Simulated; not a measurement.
# The substitutional impurity Si_Mg in MgO (Fm-3m) at charge +2, part 2 of 2

One charge state (+2) of a substitutional impurity in MgO (Fm-3m), run in a cell of 54 host atoms with 1 Mg taken out and 1 Si put in.

Plane-wave PAW DFT, r2SCAN; relaxation and single points of a defect supercell at fixed charge in a uniform background.

So far: Starting point; Geometry, r2SCAN.

### 3. Single point on the relaxed structure

Level of this step: plane-wave PAW DFT, r2SCAN; single point of a charged defect supercell on the structure relaxed with r2SCAN; PAW set soft_1.

The relaxed structure is kept and the sampling changed to a 2×2×2 shifted mesh. This run also reports how far each state near the gap is spread.

The sampling is now a 2×2×2 shifted mesh.

qp2.point/input.yaml reads:

```yaml
crystal:
  checkpoint: "../qp2.relax.run"
  host: checkpoint
total_charge: 2
basis:
  ecutwfc: 500
  xc_grid: 2
hamiltonian:
  xc: r2scan
  pseudopotentials: { kind: paw, paw: { folder: soft_1 } }
kpoints:
  mp_grid: { grid: [2, 2, 2], shift: [0.5, 0.5, 0.5] }
scf:
  occupations: { method: fermi_dirac, width: 0.01 }
  max_iter: 100
output:
  forces: true
  eigenvalues: true
  charged_corrections:
    epsilon: 3.24
    static_epsilon: 10.37
    defect_position: [0.666667, 0.666667, 0.333333]
  eigenstates: { localisation: true }
  populations: true
  band_densities: [{ bands: [v1, v1] }, { bands: [c1, c1] }]
  write_density: true
  write_potential: true
  volumetric_format: npy
  elf: true
checkpoint:
  read: "../qp2.relax.run"
  write: "../qp2.point.run"
  compress: false
  write_wavefunctions: false
  write_every: 100000
```

Launch:

```bash
$ dft run input.yaml --threads 4 --pin off --max-ram 7536MiB --backend cpu --events-out ev --progress --plain --runs-dir out
```

Numbers of over 12 decimals in the logs are rounded to 6 here.

Log:

```text
[...]
crystal.checkpoint: the structure is that of <dir>, a `relax` run, at its step 6: its result, under r2scan at a charge of 2 e; 54 atoms read, 0 with a starting moment; crystal.structure_sha256 for this input is
[...]
Crystal: 54 atoms, lattice volume = 502.776 Å³
Basis set: ecut = 500 eV, 12675 PW (Γ), exchange–correlation on 144×144×144 points (8 copies of the dense FFT grid, shifted against one another)
Bands: 266, of which v1, the nominal top of the filled ones, is band 212 counted from 1 (211 counted from 0)
Symmetry: 1 space group operations
[...]
k-points: 4 of 8 (time reversal used)
[...]
SCF iter   6: F=-66186.633595 eV  HF=-66186.633595 eV  |F-HF|=2.29e-8  |Δ(HF+E_count)|=   2.41e-7  Δρ=4.87e-6  dr2=6.68e-8  dr2_τ=1.26e-8  ethr=2.36e-11  ⟨swp⟩=10.5  Hψ=7348  notcnv=0
SCF 1 converged in 6 iterations: F = -66186.633595 eV  dr2 = 6.68e-8
[...]
SCF converged after 6 iterations
Free energy (F): -66186.633595 eV
[...]
Internal energy: -66186.633595 eV  (E = F + TS)
E sigma→0 (E₀):  -66186.633595 eV
Fermi energy:    10.545161 eV
[...]
--- Forces (eV/Å), atoms counted from 1 ---
  atom   1  Mg     0.00245908    -0.00131416    -0.01319022
  atom   2  O      0.00879592     0.00720212    -0.00047052
  [... 25 atoms left out ...]
  atom  28  O     -0.01604631    -0.01698398    -0.05696895
  [... 3 atoms left out ...]
  atom  32  O     -0.01938175    -0.04908609    -0.02090237
  atom  33  Mg     0.00989008    -0.00377343    -0.00020560
  atom  34  O      0.05580517     0.01868021     0.01689240
  [... 9 atoms left out ...]
  atom  44  O     -0.05368939    -0.01827747    -0.01810166
  atom  45  Mg    -0.00670661     0.01020103     0.00316094
  atom  46  O      0.01802424     0.04761299     0.02017182
  atom  47  Mg    -0.00152988     0.01047476     0.00635350
  [... 2 atoms left out ...]
  atom  50  O      0.01630553     0.02010288     0.05504262
  atom  51  Si    -0.00111992     0.00169948     0.00341978
  [... 3 atoms left out ...]
  max |Σ_I F_I| component: 8.91e-3 eV/Å
--- Charged-cell corrections in eV (Makov–Payne, q = +2.000 e, ε = 3.240 of the electrons, 10.370 with the ions) ---
[...]
E_corr1          = +3.228629  (monopole, q²α_M/2εL)
  F Makov-Payne    = n/a  (the rows are of the electrons' constant alone; dft place-levels tells what screens the charge)
[...]
--- Band table (eV) ---
[...]
[... further k-points left out ...]
--- Löwdin populations: 54 sites ---
  site symbol       q [e]
     0     Mg      8.4304
     1      O      7.4099
  [... 25 atoms left out ...]
    27      O      7.1793
  [... 3 atoms left out ...]
    31      O      7.1797
    32     Mg      8.4248
    33      O      7.1793
  [... 9 atoms left out ...]
    43      O      7.1793
    44     Mg      8.4248
    45      O      7.1796
    46     Mg      8.4248
  [... 2 atoms left out ...]
    49      O      7.1792
    50     Si      2.5310
  [... 3 atoms left out ...]
  spilling = 0.008488 (of n_electrons = 424.000000)
--- Band densities, each state counted as filled ---
  window                                       electrons  max residual (eV)  cut levels
  bands: [v1, v1]                               2.000000            8.0e-10           1
  bands: [c1, c1]                               2.000000             1.1e-4           0
```

It took 60 s on 4 threads of Arm Neoverse V1, shared host; peak memory 3.4 GiB; 3.9 min of CPU time.

Under r2SCAN at a 2×2×2 shifted mesh the largest force component on this structure is 0.06 eV/Å.

States next to the filling edge at the first k-point, on the run's own zero (eigenstates.tsv). The participation number counts the atoms that a state is spread over, of 54; bands count from 0.

| spin | band | energy (eV) | occupation | participation | largest share on | share |
| --- | --- | --- | --- | --- | --- | --- |
| both | 206 | 7.242 | 2.00 | 20.2 | O54 | 0.07 |
| both | 207 | 7.262 | 2.00 | 26.5 | O42 | 0.05 |
| both | 208 | 7.386 | 2.00 | 24.1 | O18 | 0.07 |
| both | 209 | 7.386 | 2.00 | 24.1 | O4 | 0.06 |
| both | 210 | 7.647 | 2.00 | 27.0 | O52 | 0.05 |
| both | 211 | 7.647 | 2.00 | 27.0 | O26 | 0.05 |
| both | 212 | 13.436 | 0.00 | 47.9 | Si51 | 0.05 |
| both | 213 | 15.329 | 0.00 | 44.1 | Si51 | 0.05 |
| both | 214 | 15.962 | 0.00 | 35.9 | Mg29 | 0.05 |
| both | 215 | 15.964 | 0.00 | 35.9 | Mg11 | 0.06 |
| both | 216 | 16.070 | 0.00 | 34.9 | Si51 | 0.11 |

Under r2SCAN at the first k-point of a 2×2×2 shifted mesh, the highest filled state is spread over 27 of 54 atoms, and the lowest empty one, 5.79 eV above it, is spread over 48 of 54 atoms.

Löwdin populations of the atoms near the centre, and their excess over far atoms of the same element, which can also hold differences between inequivalent host sites (the log counts sites from 0):

| atom | distance from the centre (Å) | electrons | excess |
| --- | --- | --- | --- |
| Si51 | 0.00 | 2.531 | - |
| O28 | 1.85 | 7.179 | -0.232 |
| O44 | 1.85 | 7.179 | -0.232 |
| O46 | 1.86 | 7.180 | -0.232 |
| O32 | 1.86 | 7.180 | -0.232 |
| O34 | 1.86 | 7.179 | -0.232 |
| O50 | 1.86 | 7.179 | -0.232 |
| Mg45 | 2.99 | 8.425 | -0.007 |

Smooth density of the highest filled band in the ac plane at fractional y = 0.667, through the centre, with atoms of Mg and Si within 0.45 Å of it.

Ten steps, logarithmic in the rise over the least value, from '_' (0.01 × 1e-3 Å⁻³) to '@' (2.05 × 1e-3 Å⁻³), each cell a mean:
```
****==++######**++++==++******====----++##%%%%##++
======**%%@@@@##++====**##%%%%##====--==##@@@@%%**
==++++++##@@@@%%******++**%%@@%%**++**++++%%@@@@##
++##%%**++%%@@%%**##%%##++##%%%%****%%##++**%%@@##
**%%@@@@**++****++%%@@@@##==**##****%%@@%%++**####
**%%@@@@%%++======##@@@@@@**======++%%@@%%##++++++
++##%%@@%%**==++++++%%@@%%##++__====**##%%##++==--
**++******====****==++**##**++==++====++**++====##
##==++########++++++--==++++==::++++..++**##**++++
====++##@@@@@@##++----++**####++----::++##%%%%##++
==**++**%%@@@@%%**==++++**##%%##==--==--**%%@@%%**
++####**++##@@%%**++****++**####++==++==::**%%%%##
++##@@%%**==**##**++##%%**==++++====****==--++##**
++##%%@@%%++==++====##%%##++::----==**##**==--==++
--++##%%%%**==..==::++**##**==::::--++****++--::__
======****++====****--======--::....::--====----**
++::==**####**==------==++++++--....::==++**++----
==--==**%%@@%%**==------++****++--::::--**####**--
++**++++##@@@@##++****==--**##**======--==##%%##++
**%%%%**++##%%##++##%%**==--++**==++##**==++####++
##@@@@@@##++****++##%%%%##==--====++##%%##++++**++
**%%@@@@%%**++++==**%%@@%%**==----==**%%%%**======
==**%%@@%%##++==**==**##%%##++__++--==******==--==
**++++******++++####==++++**++::++**--==++++++==++
```
Columns run along a (8.9 Å), rows up along c (8.9 Å). Atoms in or near the plane, at fractional coordinates: Mg at (0.00, 0.00), Mg at (0.00, 0.33), Mg at (0.00, 0.67), Mg at (0.33, 0.00), Mg at (0.33, 0.33), Mg at (0.33, 0.67), Mg at (0.67, 0.00), Si at (0.67, 0.33), Mg at (0.67, 0.67).

Smooth density of the lowest empty band in the ac plane at fractional y = 0.667, through the centre, with atoms of Mg and Si within 0.45 Å of it.

Ten steps, logarithmic in the rise over the least value, from '0' (0.08 × 1e-2 Å⁻³) to '9' (2.99 × 1e-2 Å⁻³), each cell a mean:
```
4334333232234443343444443
3223333322333333323454444
4333322334444333333454444
4333333344444433333444444
4323333444444443333334444
3332333334444543333333433
2233332233444543323433322
4234443343344443543444423
3234444333133332343454432
2234444431121012112454443
4344444443222101222455444
4334444443123454421244544
4333455543014688763024555
4433344443104799986302444
3333333332114899999621223
5333332353123799999852114
4323333243122589999973112
3334333333332158999974123
4444433444443115789874013
4454433344554311466653113
4444444444445432222222223
4444443334444542111001212
3444443223444542312222212
4344443243344443542444424
```
Columns run along a (8.9 Å), rows up along c (8.9 Å). Atoms in or near the plane, at fractional coordinates: Mg at (0.00, 0.00), Mg at (0.00, 0.33), Mg at (0.00, 0.67), Mg at (0.33, 0.00), Mg at (0.33, 0.33), Mg at (0.33, 0.67), Mg at (0.67, 0.00), Si at (0.67, 0.33), Mg at (0.67, 0.67).

ELF in the ac plane at fractional y = 0.667, through the centre, with atoms of Mg and Si within 0.45 Å of it. It is the smooth field of the valence electrons, not physical close to the nuclei.

Ten even steps from '_' (0.03) to '@' (0.36), each cell a mean:
```
++##==__....__******##__..::__==##++%%....::....##
**##--__==**--__==##==__::++==__--****....**##::..
________--##**::________::**##--________..++%%**..
..::::....--++::....--::..::++--....::::..::++++::
__--##++::________::####--..______..==##==..______
....++##--__..--::__++@@**..__--::__::##**::__::--
##::..--::__++%%##==__====..::%%##**..::==..__##%%
--##..__..__==**::##--__..____%%--==**__..____**++
++##==__::..__********__....__--##**%%....::....##
++**::__==**==..==**--__--**++..::**++__..****::..
________--%%%%--________::##@@==________..**@@**..
..::--....==**==....----..==%%**::..----..::++++::
__--##++::__....__::##%%++--**%%==--**%%==......__
....++##--__..--..__++@@@@##++**++**%%@@%%::__::--
##::..--::__++%%##==__==**%%##----==%%##++::__**%%
--##..__..__==**::##::__..--++--%%**==++::..__++++
++##==__....__********__..--**++==++--**++--....##
++**::__==**--..==##==__--##%%%%++====**%%%%##::..
________--##**::________::##@@##==**%%++++##@@**..
..----::..--++::....----..::**==::--%%##----++++..
..==%%**::________::##%%==..__..__..**@@**......__
__::##%%==__..--..__++%%**..__::::__--%%%%::__..::
##::..==--__++%%##==__--==....%%%%++..::==::__**%%
--##..__..__--##::##--__..__..%%--++**________**++
```
Columns run along a (8.9 Å), rows up along c (8.9 Å). Atoms in or near the plane, at fractional coordinates: Mg at (0.00, 0.00), Mg at (0.00, 0.33), Mg at (0.00, 0.67), Mg at (0.33, 0.00), Mg at (0.33, 0.33), Mg at (0.33, 0.67), Mg at (0.67, 0.00), Si at (0.67, 0.33), Mg at (0.67, 0.67).

From the caveats of place-levels on the r2SCAN run of this state at a 2×2×2 shifted mesh, each cut to its opening words:

- charge +2: it parts from the run at its places by a charge that spreads by about 2.7 Å along one vector (1.3 Å or more is wide), by its potential at epsilon 3.24, taken [...]
- charge +2: its alignment with the host at atomic sites is doubtful: the cell is too small to show whether the defect's potential has decayed: take a larger one

### 4. Outcome

| Item | Value |
| --- | --- |
| charge | +2 |
| total moment | none, the run has no spin polarisation |
| energy gained in the first finished relaxation of this state as set up | 4.50 eV, from the randomly displaced start |
| largest displacement from the ideal sites | 0.25 Å |
| neighbours of Si51 | O 1.85, O 1.85, O 1.85, O 1.85, O 1.86, O 1.86 Å |
| move of Si51 off its site | 0.00 Å |
| highest filled state at the first k-point | spread over 27 of 54 atoms |
| lowest empty state at the first k-point | 5.79 eV above it, spread over 48 of 54 atoms |

In words: At charge +2 the cell relaxes by 4.50 eV from its start (a figure that depends in part on that start) in its first finished relaxation; after the last one (r2SCAN) atoms stand up to 0.25 Å from the ideal sites; at the first k-point the highest filled state is spread over 27 of 54 atoms and the lowest empty one lies 5.79 eV above it. place-levels (r2SCAN) holds charge +2 at 0 μB, and puts (+2/+1) at 4.92 eV (no change of the lowest state) above the valence top, with a gap of 5.68 eV. The energy fell by 4.501 eV from the randomly displaced start; against the sites as typed, O28 ends farthest off, by 0.25 Å, once the mean shift is taken out. Against a neutral run at the same places, place-levels reads the difference in charge as wide (2.68 Å where it is widest against the cell, wide from 1.26 Å); the carrier so read can be that of either run. What this leaves open: the images are only 8.9 Å apart; r2SCAN makes the gap too small and tends to spread out bound carriers.

[Logs are printed without paths, hosts, clocks, repeated set-up lines and the standing remarks that a program may print on its own settings, such as how far it seeks lower states.]

[Hosts, paths, dates, database ids (printed as entryN), source tags and the programs' standing remarks are cut or masked in the printed files.]

[A defect's name tells the site on which it was built; relaxed atoms can leave that site.]

[For some hosts the program warned that the k-mesh of the response run may be too coarse for force constants and the static dielectric constant; such warnings are not shown here.]
